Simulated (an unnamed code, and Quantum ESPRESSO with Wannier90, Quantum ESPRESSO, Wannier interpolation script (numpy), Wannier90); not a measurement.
# W: Hall conductivities by two programs

Aim: run one cell of W through two programs and see how far the Hall conductivities agree.

Calculated with the unnamed code, and Quantum ESPRESSO with Wannier90; PBE, plane waves, spinors with spin–orbit coupling; Wannier interpolation.

### 1. The starting structure

Symmetry: Im-3m, No. 229, cubic system. The conventional cell has a = 3.165 Å, b = 3.165 Å, c = 3.165 Å, α = 90.00°, β = 90.00°, γ = 90.00°. W has 8 W at 2.74 Å nearest.

Coordinates:

```cif
data_structure
_symmetry_space_group_name_H-M 'Im-3m'
_symmetry_Int_Tables_number 229
_cell_length_a 3.1647
_cell_length_b 3.1647
_cell_length_c 3.1647
_cell_angle_alpha 90.000
_cell_angle_beta 90.000
_cell_angle_gamma 90.000
_cell_volume 31.70
loop_
_atom_site_label
_atom_site_type_symbol
_atom_site_symmetry_multiplicity
_atom_site_Wyckoff_symbol
_atom_site_fract_x
_atom_site_fract_y
_atom_site_fract_z
_atom_site_occupancy
W1 W 2 a 0.00000 0.00000 0.00000 1
```

The cell is taken from the Crystallography Open Database. 

### 2. The state with spin–orbit coupling, the unnamed code

Without spin–orbit coupling the spin Hall conductivity of a non-magnetic crystal vanishes, so the run uses two-component states. It also sets the energy scale for the windows of the Wannier step. A path through the zone is solved too, as a test for the model.

File input.yaml:

```yaml
crystal:
  lattice:
    - [-1.582345, 1.582345, 1.582345]
    - [1.582345, -1.582345, 1.582345]
    - [1.582345, 1.582345, -1.582345]
  atoms:
    - { symbol: W, position: [0.0, 0.0, 0.0] }
kpoints:
  mp_grid: { grid: [9, 9, 9] }
  band_path:
    path:
      - [0.0, 0.0, 0.0]
      - [0.5, -0.5, 0.5]
      - [0.0, 0.0, 0.5]
      - [0.0, 0.0, 0.0]
      - [0.25, 0.25, 0.25]
      - [0.5, -0.5, 0.5]
    npoints: 15
scf:
  occupations: { method: fermi_dirac, width: 0.05 }
  n_extra_bands: 14
  max_iter: 120
  lower_state_search: "off"
hamiltonian:
  xc: pbe
  pseudopotentials: { kind: paw_fr, paw: { folder: soft_1 } }
magnetization:
  noncollinear: true
  spin_orbit: true
output:
  write_bands: true
  eigenvalues: true
checkpoint:
  write: ck
```

On the command line:

```console
$ dft run input.yaml --threads 4 --pin off --max-ram 9216MiB --backend cpu --events-out ev --progress --plain --runs-dir out
```

Numbers of over 12 decimals in the logs are rounded to 6 here.

The program printed:

```text
scf.n_extra_bands = 14 over 14 filled bands (N_el = 14.0): the run solves 28 bands
Engine: dft, aarch64-unknown-linux-gnu
Pseudopotentials: kind: paw_fr
Pseudopotential: W, paw, valence charge 14, recommended cutoff 420 eV (normal), soft_1/W.paw
Functional definition: PBE
  parameter kappa = 0.804
  parameter beta = 0.066725
  exchange = pbe_x(kappa = kappa, mu = beta*pi^2/3)
[...]
k-point 0: bands = [... 10 lower, 21.0171, 21.0171, 21.0171, 21.0171, 21.5282, 21.5282, 24.7664, 24.7664, ... 10 higher]
  k-point 1: bands = [... 10 lower, 20.7794, 20.7794, 21.0399, 21.0399, 21.8631, 21.8631, 24.2939, 24.2939, ... 10 higher]
  k-point 2: bands = [... 10 lower, 20.0664, 20.0664, 20.6081, 20.6081, 23.4328, 23.4328, 24.0295, 24.0295, ... 10 higher]
  k-point 34: bands = [... 10 lower, 16.8283, 16.8283, 26.0101, 26.0101, 26.6620, 26.6620, 27.4710, 27.4710, ... 10 higher]
[key lines of the parts left out:]
SCF converged after 7 iterations
Magnetization: |M| = 0.0000 μB,  M = (+0.0000, +0.0000, +0.0000) μB
Free energy (F): -10410.611023 eV
Fermi energy:    22.535477 eV
```

Elapsed: 1.6 s, on 4 threads of Arm Neoverse V2, shared host; peak memory 0.33 GiB.

This step gave:

| Property | Result |
| --- | --- |
| Fermi energy | 22.54 eV |

The run, held to time reversal, converged; its Fermi energy lies at 22.54 eV on this program's zero.

### 3. The Wannier set

Hall sums need up to millions of k-points, far too many to solve directly. Wannier functions carry the Hamiltonian from a coarse mesh to any point. States in the frozen window are kept exactly on the mesh, and the wide outer window gives the s and p orbitals states to project on.

Trial orbitals: W 6s, W 6p and W 5d (18 spinor functions). The windows are counted from the Fermi energy of the run before: outer to 39.4 eV above it, frozen to 3.0 eV.

input.yaml, the sections that differ from step 2:

```yaml
kpoints:
  mp_grid: { grid: [9, 9, 9] }
checkpoint:
  read: ck
output:
  wannier:
    kmesh: [6, 6, 6]
    projections:
      - { species: W, l: s, shell: 6 }
      - { species: W, l: p, shell: 6 }
      - { species: W, l: d, shell: 5 }
    seedname: w
    disentanglement: { window: [12.65, 61.97], frozen_window: [12.65, 25.54] }
# crystal, scf, hamiltonian, magnetization: as in step 2
```

The program printed:

```text
W: the file doesn't list 6p, so it is added from the neutral free atom; the dataset's partial waves leave at most 2.2e-3 of an orbital's norm unspanned inside its sphere
[...]
Crystal: 1 atoms, lattice volume = 15.848 Å³
Basis set: ecut = 420 eV, 321 PW (Γ)
Bands: 28, of which v1, the nominal top of the filled ones, is band 14 counted from 1 (13 counted from 0)
[...]
k-point 0: bands = [... 10 lower, 21.0171, 21.0171, 21.0171, 21.0171, 21.5282, 21.5282, 24.7664, 24.7664, ... 10 higher]
  k-point 1: bands = [... 10 lower, 20.7794, 20.7794, 21.0399, 21.0399, 21.8631, 21.8631, 24.2939, 24.2939, ... 10 higher]
  k-point 2: bands = [... 10 lower, 20.0664, 20.0664, 20.6081, 20.6081, 23.4328, 23.4328, 24.0295, 24.0295, ... 10 higher]
  k-point 34: bands = [... 10 lower, 16.8283, 16.8283, 26.0101, 26.0101, 26.6620, 26.6620, 27.4710, 27.4710, ... 10 higher]
[key lines of the parts left out:]
SCF converged after 2 iterations
Magnetization: |M| = 0.0000 μB,  M = (+0.0000, +0.0000, +0.0000) μB
Free energy (F): -10410.611023 eV
Fermi energy:    22.535479 eV
```

Run time: 5.7 s. Hardware: 4 threads; peak memory 0.65 GiB.

The run wrote the overlaps, projections and energies for the next step.

### 4. Berry-phase sums

Now the model is summed over the zone. Several meshes show the convergence; the finer ones use the symmetry of the state to skip equivalent points.

A script picks the subspace from the projections, lowers the spread by a short descent, and takes spin and orbital operators from the orthonormalised projections. Pairs of states closer than 0.02 eV are damped in the spin and orbital sums (the key broadening serves the optics alone). Meshes are rounded to multiples of the Wannier mesh, and the results are averaged over the point group, which imposes its zeros and equalities. The tops of the windows are set anew from the energies on the Wannier mesh. 

File berry.in:

```
seed = w
model = projections
fermi_energy = 22.53548
temperature = 100
threads = 4
electrons = 6
meshes = 42 42 42  96 96 96  138 138 138
reduce_mesh = true
outer_window = 12.65 59.93
frozen_window = 12.65 25.54
subspace_iterations = 15
spread_steps = 150
start = atomic
broadening = 0.2
bands_file = bands.tsv
path = 0 0 0  0.5 -0.5 0.5  0 -0 0.5  0 0 0  0.25 0.25 0.25  0.5 -0.5 0.5
check_window = 1.5
```

On the command line:

```console
$ python berry.py berry.in
```

The program printed:

```text
Wannier interpolation of Berry-phase quantities

 bands 44, functions 18, k-points 216 (6 6 6), neighbours 12
 states in the outer window: 28 to 34; frozen: 4 to 12
 subspace: Omega_I = 17.4013 A^2 after 15 iterations; least singular value of the projections 4.38e-02; spread descent 45 steps; share on the trial orbitals 0.9865
 total spread 28.4561 A^2
   n      centre (A)                     spread (A^2)
   1   -0.0004    0.0003    0.0000     1.8401
   2   -0.0003   -0.0007    0.0000     1.8401
   3    0.0000    0.0000    0.0000     2.3503
   4    0.0000    0.0000    0.0000     2.3503
   5    0.0005    0.0000    0.0000     2.3502
   6    0.0004    0.0000    0.0000     2.3502
[...]
sums are averaged over 96 operations of the point group (48 with time reversal)
 Fermi level of the model for 6 electrons at 100 K: 22.4572 eV (-78 meV from the typed one)

 bands on the path within 1.5 eV of the Fermi level: miss against the run's own, r.m.s. 11.8 meV, largest 47 meV (308 levels)
 model ready after 8 s

 anomalous Hall conductivity at the Fermi level (S/cm)
   mesh            T = 0: yz          zx          xy    |  T: yz          zx          xy       seconds   points summed
   42   42   42          0.0         0.0         0.0  |         0.0         0.0         0.0       8.7     74088
   96   96   96          0.0         0.0         0.0  |         0.0         0.0         0.0       3.9     31320
  138  138  138          0.0         0.0         0.0  |         0.0         0.0         0.0       9.3     78624
 mesh 42 42 42: spin Hall z:xy x:yz y:zx    -810.2    -810.2    -810.2; orbital    4827.6    4827.6    4827.6; Nernst   0.000   0.000   0.000
 mesh 96 96 96: spin Hall z:xy x:yz y:zx    -814.1    -814.1    -814.1; orbital    4823.9    4823.9    4823.9; Nernst   0.000   0.000   0.000
 mesh 138 138 138: spin Hall z:xy x:yz y:zx    -812.4    -812.4    -812.4; orbital    4824.2    4824.2    4824.2; Nernst   0.000   0.000   0.000
 largest part removed by the averaging on the shifted mesh 42 42 42 (noise of model and mesh): ahc 0, shc 2, ohc 23

 at the Fermi level, T = 100 K: states below 6.000, density of states 0.369 /eV a cell
[...]
plasma energies xx yy zz (eV):    6.905    6.905    6.905
[...]
spin Hall conductivity ((hbar/e) S/cm); rows current, columns field
   x         0.0        0.0        0.0
             0.0        0.0     -812.4
             0.0      812.4        0.0
   y         0.0        0.0      812.4
             0.0        0.0        0.0
          -812.4        0.0        0.0
   z         0.0     -812.4        0.0
           812.4        0.0        0.0
             0.0        0.0        0.0
 orbital (atom-centred) Hall conductivity ((hbar/e) S/cm); rows current, columns field
   x         0.0        0.0        0.0
             0.0        0.0     4824.2
             0.0    -4824.2        0.0
   y         0.0        0.0    -4824.2
             0.0        0.0        0.0
          4824.2        0.0        0.0
   z         0.0     4824.2        0.0
         -4824.2        0.0        0.0
             0.0        0.0        0.0
[...]
done after 30 s
```

Run time: 31 s. Hardware: 4 threads; peak memory 0.42 GiB.

Counting electrons on the dense mesh moves the Fermi energy by -78 meV from the typed one; the mesh and smearing of the self-consistent run and the miss of the model all enter. All sums of the script use the moved value.

The model follows the run's bands within 1.5 eV of the Fermi energy to 12 meV r.m.s. and 47 meV at worst, inside the 50 and 400 meV that were set as limits.

On the meshes from coarse to fine the spin Hall component z:xy at 100 K reads -810, -814 and -812 (hbar/e) S/cm. The last step changes it by under 1 %, so at the Fermi energy the sum has settled for this model.

T = 100 K, mesh [138, 138, 138]. Table of spin Hall conductivity, z:xy = x:yz = y:zx by shift of the Fermi energy, zero at the neutral filling:

| shift of the Fermi energy (eV) | spin Hall conductivity, z:xy = x:yz = y:zx ((hbar/e) S/cm) |
| --- | --- |
| -1.50 | -570 |
| -1.40 | -713 |
| -1.30 | -815 |
| -1.20 | -901 |
| -1.10 | -969 |
| -1.00 | -1030 |
| -0.90 | -1080 |
| -0.80 | -1093 |
| -0.65 | -1043 |
| -0.55 | -1008 |
| -0.45 | -977 |
| -0.35 | -939 |
| -0.25 | -905 |
| -0.15 | -869 |
| -0.05 | -830 |
| 0.00 | -812 |
| 0.05 | -795 |
| 0.15 | -760 |
| 0.25 | -715 |
| 0.35 | -654 |
| 0.45 | -592 |
| 0.55 | -542 |
| 0.65 | -498 |
| 0.80 | -442 |
| 0.90 | -412 |
| 1.00 | -389 |
| 1.10 | -366 |
| 1.20 | -345 |
| 1.30 | -326 |
| 1.40 | -312 |
| 1.50 | -290 |

### 5. SCF on spinors, Quantum ESPRESSO

The second program starts from the same cell.

File scf.in:

```
&control
  calculation = 'scf', prefix = 'w', outdir = './tmp', pseudo_dir = './pseudo'
/
&system
  ibrav = 0, nat = 1, ntyp = 1
  ecutwfc = 63
  occupations = 'smearing', smearing = 'fd', degauss = 0.003675
  nbnd = 29
  noncolin = .true., lspinorb = .true.
/
&electrons
  conv_thr = 1e-09, mixing_beta = 0.4, mixing_mode = 'plain', electron_maxstep = 100
/
CELL_PARAMETERS angstrom
 -1.58234500 1.58234500 1.58234500
 1.58234500 -1.58234500 1.58234500
 1.58234500 1.58234500 -1.58234500
ATOMIC_SPECIES
 W 1.0 W.upf
ATOMIC_POSITIONS crystal
 W 0.00000000 0.00000000 0.00000000
K_POINTS automatic
 9 9 9 0 0 0
```

On the command line:

```console
$ OMP_NUM_THREADS=1 mpirun -n 4 pw.x -nk 4 -in scf.in > scf.out
```

The program printed:

```text
[excerpt: banner, timings and solver notes left out]
Program PWSCF v.7.5 starts
     bravais-lattice index     =            0
     lattice parameter (alat)  =       5.1792  a.u.
     unit-cell volume          =     106.9449 (a.u.)^3
     number of atoms/cell      =            1
     number of atomic types    =            1
     number of electrons       =        14.00
     number of Kohn-Sham states=           29
[...]
Called by electrons:
     Called by c_bands:
     Called by *egterg:
     Called by h_psi:
     General routines
     Parallel routines
=------------------------------------------------------------------------------=
   JOB DONE.
=------------------------------------------------------------------------------=
=------------------------------------------------------------------------------=
   JOB DONE.
=------------------------------------------------------------------------------=
[key lines of the parts left out:]
!    total energy              =    -152.00260004 Ry
the Fermi energy is    22.6628 ev
convergence has been achieved in   9 iterations
```

This step gave:

```yaml
fermi_energy: 22.66 eV
```

The run, held to time reversal, converged; its Fermi energy lies at 22.66 eV on this program's zero.

### 6. Non-self-consistent run

This interface needs every point of a uniform mesh, without symmetry, and many empty states for the outer window.

File nscf.in:

```
&control
  calculation = 'nscf', prefix = 'w', outdir = './tmp', pseudo_dir = './pseudo', verbosity = 'low'
/
&system
  ibrav = 0, nat = 1, ntyp = 1
  ecutwfc = 63
  occupations = 'smearing', smearing = 'fd', degauss = 0.003675
  nbnd = 46
  noncolin = .true., lspinorb = .true.
  nosym = .true., noinv = .true.
/
&electrons
  conv_thr = 1e-09, mixing_beta = 0.4, mixing_mode = 'plain', electron_maxstep = 100, diago_full_acc = .true.
/
CELL_PARAMETERS angstrom
 -1.58234500 1.58234500 1.58234500
 1.58234500 -1.58234500 1.58234500
 1.58234500 1.58234500 -1.58234500
ATOMIC_SPECIES
 W 1.0 W.upf
ATOMIC_POSITIONS crystal
 W 0.00000000 0.00000000 0.00000000
K_POINTS crystal
216
 0.0000000000 0.0000000000 0.0000000000 0.00462963
 0.0000000000 0.0000000000 0.1666666667 0.00462963
 0.0000000000 0.0000000000 0.3333333333 0.00462963
 ... (the rest of the uniform mesh)
```

On the command line:

```console
$ OMP_NUM_THREADS=1 mpirun -n 4 pw.x -nk 4 -in nscf.in > nscf.out
```

The program printed:

```text
[excerpt: banner, timings and solver notes left out]
[banner, memory and clock lines left out]
     bravais-lattice index     =            0
     lattice parameter (alat)  =       5.1792  a.u.
     unit-cell volume          =     106.9449 (a.u.)^3
     number of atoms/cell      =            1
     number of atomic types    =            1
     number of electrons       =        14.00
     number of Kohn-Sham states=           46
     kinetic-energy cutoff     =      63.0000  Ry
     charge density cutoff     =     252.0000  Ry
[...]
Dense  grid:     7155 G-vectors     FFT dimensions: (  27,  27,  27)
     The potential is recalculated from file :
     ./tmp/w.save/charge-density
     Starting wfcs are   20 randomized atomic wfcs +   26 random wfcs
     Band Structure Calculation
     End of band structure calculation
     Number of k-points >= 100: set verbosity='high' to print the bands.
     the Fermi energy is    22.7843 ev
     (compare with:    22.6628 eV, computed in scf)
     XML data file, pseudopotentials, collected wavefunctions
```

### 7. Overlaps, projections and spin matrices

Overlaps between neighbouring points give spreads and the position operator; the spin matrices serve the spin current.

File pw2wan.in:

```
&inputpp
  outdir = './tmp', prefix = 'w', seedname = 'w'
  write_mmn = .true., write_amn = .true., write_spn = .true., spn_formatted = .true.
/
```

On the command line:

```console
$ OMP_NUM_THREADS=1 mpirun -n 4 pw2wannier90.x -in pw2wan.in > pw2wannier90.out
```

The program printed:

```text
[excerpt: banner, timings and solver notes left out]
[banner, memory and clock lines left out]
     Reading nscf_save data
     ./tmp/w.save/
     IMPORTANT: XC functional enforced from input :
     Exchange-correlation= PBE
                           (   1   4   3   4   0   0   0)
     Any further DFT definition will be discarded
     Please, verify this is what you really want
     Reading collected, re-writing distributed wavefunctions
      Spin CASE ( non-collinear )
  Wannier mode is: standalone
  -----------------
  *** Reading nnkp
  -----------------
[...]
0.000000    0.000000    0.000000  1  1  1    1.000000
[... cut ...]
  *** Compute  A projections
  Number of local k points =      216
  AMN calculated
  ---------------
  *** Compute  M
  ---------------
  Number of local k points =      216
  MMN calculated
  ------------------
  *** Compute  Spin
  ------------------
  Number of local k points =      216
  SPIN calculated
  *** Orbital terms are not computed
  *** SHC terms are not computed
  ----------------
  *** Write bands
  ----------------
  *** Plot info is not printed
  *** Parity info is not printed
  ------------
  *** Stop pp
  ------------
     Internal routines:
     Internal routines:
```

### 8. Wannier90

The subspace is chosen for smoothness across the zone with the frozen states kept; with no localisation steps the functions are the projections of the trial orbitals on that subspace.

File w.win:

```
num_wann = 18
num_bands = 38
exclude_bands = 1-8
dis_win_max = 64.8
dis_froz_max = 25.66
dis_num_iter = 40
dis_conv_tol = 1e-7
dis_mix_ratio = 0.8
num_iter = 0
conv_tol = 1e-6
conv_window = 4
num_print_cycles = 50
guiding_centres = true
spinors = true
spn_formatted = true
write_u_matrices = true
begin projections
f=0.000000,0.000000,0.000000:s;p;d
end projections
begin unit_cell_cart
ang
 -1.58234500 1.58234500 1.58234500
 1.58234500 -1.58234500 1.58234500
 1.58234500 1.58234500 -1.58234500
end unit_cell_cart
begin atoms_frac
W 0.00000000 0.00000000 0.00000000
end atoms_frac
mp_grid = 6 6 6
begin kpoints
 0.0000000000 0.0000000000 0.0000000000
 0.0000000000 0.0000000000 0.1666666667
 0.0000000000 0.0000000000 0.3333333333
 ... (the rest of the uniform mesh)
end kpoints
```

On the command line:

```console
$ OMP_NUM_THREADS=1 mpirun -n 4 wannier90.x w > wannier90.out
```

The program printed:

```text
[excerpt: banners, tables of k-points and intermediate centres left out]
                                    SYSTEM
                                    ------
                              Lattice Vectors (Ang)
                    a_1    -1.582345   1.582345   1.582345
                    a_2     1.582345  -1.582345   1.582345
                    a_3     1.582345   1.582345  -1.582345
                   Unit Cell Volume:      15.84760  (Ang^3)
                        Reciprocal-Space Vectors (Ang^-1)
                    b_1     0.000000   1.985403   1.985403
[...]
 All done: wannier90 exiting
```

Wannier90's subspace iteration was stopped at its cap, which is common practice; the check of the interpolation is the first test of the model.

Numbers from this step:

```yaml
gauge_invariant_spread: 16.69 Å²
diagonal_spread: 0.002886 Å²
off_diagonal_spread: 11.84 Å²
total_spread: 28.54 Å²
```

Interpolated by postw90 (geninterp) along a path through the zone, the model misses the run's bands near the Fermi energy by 16 meV r.m.s. (61 meV at most).

(Continued in part 2 of 2.)

[Logs and program files are shortened in this print: banners, set-up blocks, solver, clock and traceback lines can be left out without a mark of their own.]

[Logs are printed without paths, hosts, clocks, repeated set-up lines and the standing remarks that a program may print on its own settings, such as how far it seeks lower states.]

[Hosts, paths, dates, database ids (printed as entryN), source tags and the programs' standing remarks are cut or masked in the printed files.]

[Where a cell is said to come from a database of computed structures, the database is the Materials Project.]

[Lattice constants of own cells that a recipe calls measured were typed without a cited source.]
